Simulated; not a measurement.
# Polarisability and absorbance of two-dimensional Li2ZrN2 (model structure), part 3 of 3

A sheet has no bulk dielectric constant, so the results for Li2ZrN2 (model structure) are given per area. The structure is a model built here, which may or may not match a known phase.

DFT, PBE, plane-wave PAW, default files, scalar-relativistic, independent-particle optical response without local fields.

So far. Step 3 (Ground state and bands): There is a gap, 0.92 eV on the path, so no carriers' term is needed.

## (5) Static response with local fields

Perturbation theory gives the static response with local fields and the functional's kernel, and it needs no empty bands.

This step: DFT, PBE, plane-wave PAW, default files, scalar-relativistic, static field response by perturbation theory with local fields.

Input file input.yaml:

```yaml
crystal:
  lattice:
    - [5.6204857503, 9.4e-09, 0.0]
    - [-2.8102428778, 1.6224944758, 0.0]
    - [0.0, 0.0, 19.18]
  atoms:
    - { symbol: Zr, position: [0.0, 0.0, 0.5] }
    - { symbol: "N", position: [0.6666666667, 0.0, 0.5641271231] }
    - { symbol: "N", position: [0.3333333333, 0.0, 0.4358728769] }
    - { symbol: Li, position: [0.3333333333, 0.0, 0.6090903812] }
    - { symbol: Li, position: [0.6666666667, 0.0, 0.3909096188] }
  periodic: [true, true, false]
kpoints:
  mp_grid: { grid: [16, 16, 1] }
scf:
  occupations: { method: fixed }
hamiltonian:
  xc: pbe
  pseudopotentials: { kind: paw }
dielectric: {}
```

The run is started by

```bash
$ dft run input.yaml --threads 4 --pin off --max-ram 8192MiB --backend cpu --events-out ev --progress --plain --runs-dir out
```

Numbers of over 12 decimals in the logs are rounded to 6 here.

Output:

```text
[...]
Warning: crystal.symmetry: narrowed to the stabiliser of the run's FFT grids — unitary ops 12 → 6. A dielectric: run reduces its k-points by its symmetry operations and, unless it solves one direction alone, fills in the field directions that it does not solve by them, which is exact only for operations that map its FFT grids onto themselves: under any other, a row that it fills in would bear another direction's share of the grids' error, or an atom's Born charges a like atom's. Excluded: 6 operations. The run can therefore solve more perturbations, solve them on more k-points, or both, and cost more. [rest of the remark cut]
[...]
Crystal: 5 atoms, lattice volume = 293.360 Å³
Basis set: ecut = 420 eV, 5831 PW (Γ), exchange–correlation on 80×80×432 points (8 copies of the dense FFT grid, shifted against one another)
Bands: 19, of which v1, the nominal top of the filled ones, is band 14 counted from 1 (13 counted from 0)
Symmetry: 12 space group operations
k-points: 73 of 256 (irreducible under 2 space group operations, time reversal used)
[...]
SCF iter   1: F=—  HF=-5366.410244 eV  |F-HF|=—  |Δ(HF+E_count)|=         —  Δρ=1.06e-3  dr2=4.98e-3  ethr=1.77e-3  ⟨swp⟩=7.2  Hψ=7282  notcnv=0  defer=213
[...]
SCF iter   9: F=-5366.413054 eV  HF=-5366.413054 eV  |F-HF|=2.27e-11  |Δ(HF+E_count)|=  7.37e-11  Δρ=1.82e-7  dr2=7.03e-11  ethr=1.00e-12  ⟨swp⟩=17.9  Hψ=10166  notcnv=0
SCF 1 converged in 9 iterations: F = -5366.413054 eV  dr2 = 7.03e-11
[...]
DFPT response loops at Γ: preconditioner auto → none (the input reference at scf.mixing.eps_inf says where Resta's filter doesn't serve); β = 0.50; Broyden in place of MSR1
── the response to a field inside a basis, on 16×16×1 k-points: an SCF that follows is theirs, and a resumed run solves both again ──
Bands: 15, of which v1, the nominal top of the filled ones, is band 14 counted from 1 (13 counted from 0)
k-points: 72 of 256 (irreducible under 2 space group operations, time reversal used)
[...]
Eigensolver: Dense (72 Hₖ)
SCF iter   1: F=—  HF=-5366.409949 eV  |F-HF|=—  |Δ(HF+E_count)|=         —  Δρ=8.80e-5  dr2=5.64e-6  ethr=1.00e-1
[...]
SCF iter   4: F=-5366.409953 eV  HF=-5366.409953 eV  |F-HF|=2.49e-9  |Δ(HF+E_count)|=   2.77e-7  Δρ=1.55e-6  dr2=7.10e-9  ethr=1.93e-9
SCF 1 converged in 4 iterations: F = -5366.409953 eV  dr2 = 7.10e-9
[...]
SCF converged after 9 iterations
Free energy (F): -5366.413054 eV
[...]
Internal energy: -5366.413054 eV  (E = F + TS)
E sigma→0 (E₀):  -5366.413054 eV
Fermi energy:    -2.282517 eV
[...]
--- Band table (eV; the first three rows and the last of 73) ---
  k-point 0: bands = [... 10 lower, -4.8962, -3.6982, -2.2825, -2.2825, -1.3569 (-1.3570°), -0.8820 (-0.8823°), 0.2007, 0.3010, ... 1 higher]
  k-point 1: bands = [... 10 lower, -4.8025, -3.3473, -2.9350, -2.6080, -1.1333 (-1.1333°), -0.7325 (-0.7327°), 0.4218, 0.4590, ... 1 higher]
  k-point 2: bands = [... 10 lower, -4.7393, -3.9471, -3.4060, -2.8655, -0.4774 (-0.4775°), -0.3765 (-0.3765°), 0.8432 (0.8183°), 1.0555, ... 1 higher]
  k-point 72: bands = [... 10 lower, -4.6269, -4.6066, -3.0809, -2.8821, -0.4061 (-0.4061°), -0.1834 (-0.1835°), 0.5068 (0.5063°), 1.3784, ... 1 higher]
  ° read free of the cell's end (the report's vacuum.weakly_bound_levels)
--- Dielectric response (ions clamped): 3 representative field directions + reference, inside a basis on a mesh of 256 k-points (Σ response iterations 18) ---
  ε∞ (high-frequency dielectric tensor):
        2.469756    -0.000000    -0.000000
       -0.000000     2.469756     0.000000
       -0.000000     0.000000     1.206655
  α∞ (the layer's polarisability for a field applied outside it; Å, Gaussian; ε∞ is over the cell's 32.169 Å):
        3.762518    -0.000000    -0.000000
       -0.000000     3.762518     0.000000
       -0.000000     0.000000     0.529028
  Born effective charges Z* (e; rows j = field, columns β = displacement):
    site 0:
         6.16476   -0.00000    0.00000
        -0.00000    6.16476   -0.00000
         0.00000   -0.00000    0.32270
    site 1:
        -3.82967    0.00000    0.00000
         0.00000   -3.82967    0.00000
         0.00000   -0.00000   -0.30573
    site 2:
        -3.82967    0.00000   -0.00000
         0.00000   -3.82967    0.00000
         0.00000   -0.00000   -0.30573
    site 3:
         0.74728   -0.00000    0.00000
        -0.00000    0.74728   -0.00000
        -0.00000    0.00000    0.14438
    site 4:
         0.74728   -0.00000    0.00000
        -0.00000    0.74728   -0.00000
        -0.00000    0.00000    0.14438
  Z* charge neutrality: 2.112e-3 e pre-enforcement
  solved inside a basis spanned on kpoints, on 16×16×1 k-points, its susceptibility summed on 16×22×1: ε∞ is read to err by 8.4e-3, Z* by 2.6e-2 e (field_mesh: kpoints solves on kpoints); Z* is corrected for what the basis lacks
```

Wall time 62 s (4 threads of Intel Xeon Platinum 8375C at 2.90GHz (Ice Lake), shared host); peak memory 2.6 GiB.

Numbers from this step:

| Item | Value |
| --- | --- |
| static polarisability along x | 3.763 Å |

Polarisability per area with local fields (Å):

```
3.76 0.00 0.00
0.00 3.76 0.00
0.00 0.00 0.53
```

Diagonal elements. Born, by row:

```
atom  Z*xx (e)  Z*yy (e)  Z*zz (e)
 Zr1     6.165     6.165     0.323
  N2     -3.83     -3.83    -0.306
  N3     -3.83     -3.83    -0.306
 Li4     0.747     0.747     0.144
 Li5     0.747     0.747     0.144
```

The principal values of the polarisability per area with local fields are 0.53, 3.76 and 3.76 Å.

## (6) What came out

```
gap on the path                                                   : 0.918 eV
least direct gap on the path                                      : 0.918 eV
static polarisability along x                                     : 3.83 Å
onset (0.5 % absorbance, or the direct gap if higher)             : 2.28 eV
strongest absorbance peak                                         : 7.69 eV
peak absorbance                                                   : 22.3 %
static polarisability along x (static response with local fields) : 3.76 Å
```

In words: At this level (PBE, independent particles) the Li2ZrN2 sheet has a static in-plane polarisability of 3.83 Å (3.76 Å with local fields) and absorbs 0.4 % of green light at normal incidence. The gap on the path is direct, 0.92 eV. The absorbance passes 0.5 % only at 2.28 eV, 1.37 eV above the least direct gap: the lowest transitions are weak or forbidden for this polarisation, or few states take part. In the base run the highest peak of the absorbance is 22.3 % of normally incident light, at 7.69 eV (E ∥ x, up to 10 eV). With local fields and the functional's kernel the static response is 3.76 against 3.83 for independent particles (-2 %). In the base spectrum excitons and phonon-assisted transitions are missing, and so are local fields; PBE gaps are as a rule too small, which pulls the onset down and the polarisability up. In the base run ε includes the program's bounded estimate of what the bands above those summed add. In the base run the cell is 19.2 Å high, and the in-plane polarisability is (ε − 1) times that height over 4π; a run in another cell uses its own height.

[Logs are printed without paths, hosts, clocks, repeated set-up lines and the standing remarks that a program may print on its own settings, such as how far it seeks lower states.]

[Hosts, paths, dates, database ids (printed as entryN), source tags and the programs' standing remarks are cut or masked in the printed files.]
